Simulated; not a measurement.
# Magnetic state of CaIrO3 from several starts, part 2 of 3

Aim: find out whether CaIrO3 carries moments, and which collinear order costs least.

Plane-wave spin-polarised DFT; first run at PBE with U = 2 eV on Ir d; each input names its own settings.

So far, largest site moment (μB): step 2 (order 1, typed as ferro ++) 0.423; step 3 (order 2, typed as antiferro +−) 0.368; step 4 (start 3: antiferro q=(1/2,1/2,0) +−−+) 0.367.

## Step 5: Start 4: antiferro q=(0,1/2,0) +−−+

Level of this step: PBE with U = 2 eV on Ir d; plane-wave spin-polarised DFT, collinear, default PAW files, self-consistent single point.

The density is converged from the given moments; the state reached depends on that start.

The shells start from the occupation matrices of the lowest run so far, in the hope that the orders share one orbital state.

The cell is doubled to 20 atoms to hold this order.

This run holds the same structure in another cell (a 10.358 → 5.179 Å, b 3.147 → 10.358 Å, γ 72.3 → 144.6°).

input.yaml

```yaml
crystal:
  lattice:
    - [1.5733, -4.9345, 0.0]
    - [3.1466, 9.869, 0.0]
    - [0.0, 0.0, 7.3019]
  atoms:
    - { symbol: Ca, position: [0.2498, 0.3751, 0.25] }
    - { symbol: Ca, position: [0.2498, 0.8751, 0.25] }
    - { symbol: Ca, position: [0.7502, 0.1249, 0.75] }
    - { symbol: Ca, position: [0.7502, 0.6249, 0.75] }
    - { symbol: Ir, position: [0.0, 0.0, 0.0], spin: 1.0 }
    - { symbol: Ir, position: [0.0, 0.5, 0.0], spin: -1.0 }
    - { symbol: Ir, position: [0.0, 0.0, 0.5], spin: -1.0 }
    - { symbol: Ir, position: [0.0, 0.5, 0.5], spin: 1.0 }
    - { symbol: O, position: [0.9244, 0.0378, 0.25] }
    - { symbol: O, position: [0.9244, 0.5378, 0.25] }
    - { symbol: O, position: [0.0756, 0.4622, 0.75] }
    - { symbol: O, position: [0.0756, 0.9622, 0.75] }
    - { symbol: O, position: [0.6276, 0.1862, 0.4495] }
    - { symbol: O, position: [0.6276, 0.6862, 0.4495] }
    - { symbol: O, position: [0.3724, 0.3138, 0.9495] }
    - { symbol: O, position: [0.3724, 0.8138, 0.9495] }
    - { symbol: O, position: [0.3724, 0.3138, 0.5505] }
    - { symbol: O, position: [0.3724, 0.8138, 0.5505] }
    - { symbol: O, position: [0.6276, 0.1862, 0.0505] }
    - { symbol: O, position: [0.6276, 0.6862, 0.0505] }
magnetization:
  spin_polarized: true
kpoints:
  mp_grid: { grid: [8, 4, 4] }
hamiltonian:
  xc: pbe
  hubbard:
    occupation_matrices:
      a2_more:
        matrix:
          - [0.6148, 0.0, 0.2261, 0.0685, 0.0]
          - [0.0, 0.9087, 0.0, 0.0, -0.1419]
          - [0.2261, 0.0, 0.8406, -0.0392, 0.0]
          - [0.0685, 0.0, -0.0392, 0.9682, 0.0]
          - [0.0, -0.1419, 0.0, 0.0, 0.4818]
      a2_less:
        matrix:
          - [0.5892, 0.0, 0.2123, 0.0583, 0.0]
          - [0.0, 0.5153, 0.0, 0.0, -0.0204]
          - [0.2123, 0.0, 0.8103, -0.0479, 0.0]
          - [0.0583, 0.0, -0.0479, 0.9633, 0.0]
          - [0.0, -0.0204, 0.0, 0.0, 0.4294]
      a3_more:
        matrix:
          - [0.6148, 0.0, -0.2261, 0.0685, 0.0]
          - [0.0, 0.9087, 0.0, 0.0, 0.1419]
          - [-0.2261, 0.0, 0.8406, 0.0392, 0.0]
          - [0.0685, 0.0, 0.0392, 0.9682, 0.0]
          - [0.0, 0.1419, 0.0, 0.0, 0.4818]
      a3_less:
        matrix:
          - [0.5892, 0.0, -0.2123, 0.0583, 0.0]
          - [0.0, 0.5153, 0.0, 0.0, 0.0204]
          - [-0.2123, 0.0, 0.8103, 0.0479, 0.0]
          - [0.0583, 0.0, 0.0479, 0.9633, 0.0]
          - [0.0, 0.0204, 0.0, 0.0, 0.4294]
    sites:
      - { site: 4, l: d, u_eff: 2.0, starting_ns: [{ spin: up, occupation_matrix: a2_more }, { spin: down, occupation_matrix: a2_less }] }
      - { site: 5, l: d, u_eff: 2.0, starting_ns: [{ spin: up, occupation_matrix: a2_less }, { spin: down, occupation_matrix: a2_more }] }
      - { site: 6, l: d, u_eff: 2.0, starting_ns: [{ spin: up, occupation_matrix: a3_less }, { spin: down, occupation_matrix: a3_more }] }
      - { site: 7, l: d, u_eff: 2.0, starting_ns: [{ spin: up, occupation_matrix: a3_more }, { spin: down, occupation_matrix: a3_less }] }
scf:
  occupations: { method: fermi_dirac, width: 0.02 }
  lower_state_search: "off"
checkpoint:
  write: ground.run
  compress: false
  write_wavefunctions: false
  write_every: 100000
```

Run with:

```sh
dft run input.yaml --threads 8 --pin off --max-ram 15360MiB --backend cpu --events-out ev --progress --plain --runs-dir out
```

Numbers of over 12 decimals in the logs are rounded to 6 here.

Output:

```text
[...]
Crystal: 20 atoms, lattice volume = 226.752 Å³
Basis set: ecut = 420 eV, 4421 PW (Γ)
Bands: 112, of which v1, the nominal top of the filled ones, is band 90 counted from 1 (89 counted from 0)
Symmetry: 4 space group operations
[...]
k-points: 54 of 128
[...]
Starting moments: Σ|m| = 4 μB on 4 of 20 sites
[...]
Free energy (F): -61815.909319 eV
[...]
Internal energy: -61815.909192 eV  (E = F + TS)
E sigma→0 (E₀):  -61815.909255 eV
Entropy (-TS):   -0.000127 eV (-0.006 meV/atom)
Fermi energy:    12.672046 eV
[...]
--- Specified on-site occupations, and those of the state reported ---
  electrons in the specified blocks: 28.4864 specified, 28.4336 found
[...]
Occupation matrices written to <dir>
[key lines of the parts left out:]
SCF converged after 19 iterations
Magnetization: 0.0000 μB (90.0000 up, 90.0000 down)
```

Elapsed: 17 s, on 8 threads of Intel Xeon 6975P-C (Granite Rapids), shared host; peak memory 2.8 GiB.

The run ends antiferromagnetic, with moments up to 0.395 μB, 3.79 meV an atom below the first run in free energy.

## Step 6: Start 5: antiferro q=(0,0,1/2) +−+−

To compare like with like, the orbital state of the lowest run so far is carried over.

The cell is doubled to 20 atoms to hold this order.

This run holds the same structure in another cell (b 10.358 → 5.179 Å, c 7.302 → 14.604 Å).

input.yaml

```yaml
crystal:
  lattice:
    - [1.5733, -4.9345, 0.0]
    - [1.5733, 4.9345, 0.0]
    - [0.0, 0.0, 14.6038]
  atoms:
    - { symbol: Ca, position: [0.2498, 0.7502, 0.125] }
    - { symbol: Ca, position: [0.2498, 0.7502, 0.625] }
    - { symbol: Ca, position: [0.7502, 0.2498, 0.375] }
    - { symbol: Ca, position: [0.7502, 0.2498, 0.875] }
    - { symbol: Ir, position: [0.0, 0.0, 0.0], spin: 1.0 }
    - { symbol: Ir, position: [0.0, 0.0, 0.5], spin: -1.0 }
    - { symbol: Ir, position: [0.0, 0.0, 0.25], spin: 1.0 }
    - { symbol: Ir, position: [0.0, 0.0, 0.75], spin: -1.0 }
    - { symbol: O, position: [0.9244, 0.0756, 0.125] }
    - { symbol: O, position: [0.9244, 0.0756, 0.625] }
    - { symbol: O, position: [0.0756, 0.9244, 0.375] }
    - { symbol: O, position: [0.0756, 0.9244, 0.875] }
    - { symbol: O, position: [0.6276, 0.3724, 0.22475] }
    - { symbol: O, position: [0.6276, 0.3724, 0.72475] }
    - { symbol: O, position: [0.3724, 0.6276, 0.47475] }
    - { symbol: O, position: [0.3724, 0.6276, 0.97475] }
    - { symbol: O, position: [0.3724, 0.6276, 0.27525] }
    - { symbol: O, position: [0.3724, 0.6276, 0.77525] }
    - { symbol: O, position: [0.6276, 0.3724, 0.02525] }
    - { symbol: O, position: [0.6276, 0.3724, 0.52525] }
magnetization:
  spin_polarized: true
kpoints:
  mp_grid: { grid: [8, 8, 2] }
hamiltonian:
  xc: pbe
  hubbard:
    occupation_matrices:
      a2_more:
        matrix:
          - [0.6182, 0.0001, 0.2245, 0.0654, 0.0]
          - [0.0001, 0.9131, 0.0001, 0.0, -0.1409]
          - [0.2245, 0.0001, 0.8417, -0.037, 0.0002]
          - [0.0654, 0.0, -0.037, 0.9713, -0.0001]
          - [0.0, -0.1409, 0.0002, -0.0001, 0.4852]
      a2_less:
        matrix:
          - [0.6039, -0.0003, 0.2312, 0.0633, 0.0001]
          - [-0.0003, 0.4488, -0.0003, -0.0004, -0.0005]
          - [0.2312, -0.0003, 0.8354, -0.0351, -0.0001]
          - [0.0633, -0.0004, -0.0351, 0.9679, 0.0002]
          - [0.0001, -0.0005, -0.0001, 0.0002, 0.4229]
      a3_more:
        matrix:
          - [0.6182, -0.0001, -0.2245, 0.0654, 0.0]
          - [-0.0001, 0.9131, 0.0001, 0.0, 0.1409]
          - [-0.2245, 0.0001, 0.8417, 0.037, -0.0002]
          - [0.0654, 0.0, 0.037, 0.9713, -0.0001]
          - [0.0, 0.1409, -0.0002, -0.0001, 0.4852]
      a3_less:
        matrix:
          - [0.6039, 0.0003, -0.2312, 0.0633, 0.0001]
          - [0.0003, 0.4488, -0.0003, 0.0004, 0.0005]
          - [-0.2312, -0.0003, 0.8354, 0.0351, 0.0001]
          - [0.0633, 0.0004, 0.0351, 0.9679, 0.0002]
          - [0.0001, 0.0005, 0.0001, 0.0002, 0.4229]
    sites:
      - { site: 4, l: d, u_eff: 2.0, starting_ns: [{ spin: up, occupation_matrix: a2_more }, { spin: down, occupation_matrix: a2_less }] }
      - { site: 5, l: d, u_eff: 2.0, starting_ns: [{ spin: up, occupation_matrix: a2_less }, { spin: down, occupation_matrix: a2_more }] }
      - { site: 6, l: d, u_eff: 2.0, starting_ns: [{ spin: up, occupation_matrix: a3_more }, { spin: down, occupation_matrix: a3_less }] }
      - { site: 7, l: d, u_eff: 2.0, starting_ns: [{ spin: up, occupation_matrix: a3_less }, { spin: down, occupation_matrix: a3_more }] }
scf:
  occupations: { method: fermi_dirac, width: 0.02 }
  lower_state_search: "off"
checkpoint:
  write: ground.run
  compress: false
  write_wavefunctions: false
  write_every: 100000
```

Output:

```text
[...]
Free energy (F): -61815.867343 eV
[...]
Internal energy: -61815.856651 eV  (E = F + TS)
E sigma→0 (E₀):  -61815.861997 eV
Entropy (-TS):   -0.010692 eV (-0.535 meV/atom)
Fermi energy:    12.559872 eV
[...]
--- Specified on-site occupations, and those of the state reported ---
  electrons in the specified blocks: 28.4336 specified, 28.5237 found
[...]
Occupation matrices written to <dir>
[key lines of the parts left out:]
SCF converged after 19 iterations
Magnetization: 0.0000 μB (90.0000 up, 90.0000 down)
```

Run time: 26 s. Hardware: 8 threads; peak memory 2.9 GiB; 3.3 min of CPU time.

The run ends antiferromagnetic, with moments up to 0.385 μB, 1.69 meV an atom below the first run in free energy.

## Step 7: Order 6, typed as antiferro +−

An open shell under U can end in several orbital states, so this order is run again from the occupation matrices of the lowest run so far.

input.yaml

```yaml
crystal:
  lattice:
    - [1.5733, -4.9345, 0.0]
    - [1.5733, 4.9345, 0.0]
    - [0.0, 0.0, 7.3019]
  atoms:
    - { symbol: Ca, position: [0.2498, 0.7502, 0.25] }
    - { symbol: Ca, position: [0.7502, 0.2498, 0.75] }
    - { symbol: Ir, position: [0.0, 0.0, 0.0], spin: 1.0 }
    - { symbol: Ir, position: [0.0, 0.0, 0.5], spin: -1.0 }
    - { symbol: O, position: [0.9244, 0.0756, 0.25] }
    - { symbol: O, position: [0.0756, 0.9244, 0.75] }
    - { symbol: O, position: [0.6276, 0.3724, 0.4495] }
    - { symbol: O, position: [0.3724, 0.6276, 0.9495] }
    - { symbol: O, position: [0.3724, 0.6276, 0.5505] }
    - { symbol: O, position: [0.6276, 0.3724, 0.0505] }
magnetization:
  spin_polarized: true
kpoints:
  mp_grid: { grid: [8, 8, 4] }
hamiltonian:
  xc: pbe
  hubbard:
    occupation_matrices:
      a2_more:
        matrix:
          - [0.6182, 0.0001, 0.2245, 0.0654, 0.0]
          - [0.0001, 0.9131, 0.0001, 0.0, -0.1409]
          - [0.2245, 0.0001, 0.8417, -0.037, 0.0002]
          - [0.0654, 0.0, -0.037, 0.9713, -0.0001]
          - [0.0, -0.1409, 0.0002, -0.0001, 0.4852]
      a2_less:
        matrix:
          - [0.6039, -0.0003, 0.2312, 0.0633, 0.0001]
          - [-0.0003, 0.4488, -0.0003, -0.0004, -0.0005]
          - [0.2312, -0.0003, 0.8354, -0.0351, -0.0001]
          - [0.0633, -0.0004, -0.0351, 0.9679, 0.0002]
          - [0.0001, -0.0005, -0.0001, 0.0002, 0.4229]
      a3_more:
        matrix:
          - [0.6182, -0.0001, -0.2245, 0.0654, 0.0]
          - [-0.0001, 0.9131, 0.0001, 0.0, 0.1409]
          - [-0.2245, 0.0001, 0.8417, 0.037, -0.0002]
          - [0.0654, 0.0, 0.037, 0.9713, -0.0001]
          - [0.0, 0.1409, -0.0002, -0.0001, 0.4852]
      a3_less:
        matrix:
          - [0.6039, 0.0003, -0.2312, 0.0633, 0.0001]
          - [0.0003, 0.4488, -0.0003, 0.0004, 0.0005]
          - [-0.2312, -0.0003, 0.8354, 0.0351, 0.0001]
          - [0.0633, 0.0004, 0.0351, 0.9679, 0.0002]
          - [0.0001, 0.0005, 0.0001, 0.0002, 0.4229]
    sites:
      - { site: 2, l: d, u_eff: 2.0, starting_ns: [{ spin: up, occupation_matrix: a2_more }, { spin: down, occupation_matrix: a2_less }] }
      - { site: 3, l: d, u_eff: 2.0, starting_ns: [{ spin: up, occupation_matrix: a3_less }, { spin: down, occupation_matrix: a3_more }] }
scf:
  occupations: { method: fermi_dirac, width: 0.02 }
  lower_state_search: "off"
checkpoint:
  write: ground.run
  compress: false
  write_wavefunctions: false
  write_every: 100000
```

Output:

```text
[...]
Crystal: 10 atoms, lattice volume = 113.376 Å³
Basis set: ecut = 420 eV, 2201 PW (Γ)
Bands: 56, of which v1, the nominal top of the filled ones, is band 45 counted from 1 (44 counted from 0)
Symmetry: 2 space group operations
k-points: 132 of 256
[...]
Starting moments: Σ|m| = 2 μB on 2 of 10 sites
[...]
Free energy (F): -30907.928706 eV
[...]
Internal energy: -30907.926485 eV  (E = F + TS)
E sigma→0 (E₀):  -30907.927596 eV
Entropy (-TS):   -0.002220 eV (-0.222 meV/atom)
Fermi energy:    12.597284 eV
[...]
--- Specified on-site occupations, and those of the state reported ---
  electrons in the specified blocks: 14.2168 specified, 14.2430 found
[...]
Occupation matrices written to <dir>
[key lines of the parts left out:]
SCF converged after 16 iterations
Magnetization: -0.0000 μB (45.0000 up, 45.0000 down)
```

It took 17 s on 8 threads; peak memory 1.7 GiB.

The run ends antiferromagnetic, with moments up to 0.368 μB, 1.20 meV an atom below the first run in free energy.

It ends on the same state as the earlier run of this order.

(Part 2 of 3 ends here.)

[Logs and program files are shortened in this print: banners, set-up blocks, solver, clock and traceback lines can be left out without a mark of their own.]

[Logs are printed without paths, hosts, clocks, repeated set-up lines and the standing remarks that a program may print on its own settings, such as how far it seeks lower states.]

[Hosts, paths, dates, database ids (printed as entryN), source tags and the programs' standing remarks are cut or masked in the printed files.]

[Where a cell is said to come from a database of computed structures, the database is the Materials Project.]
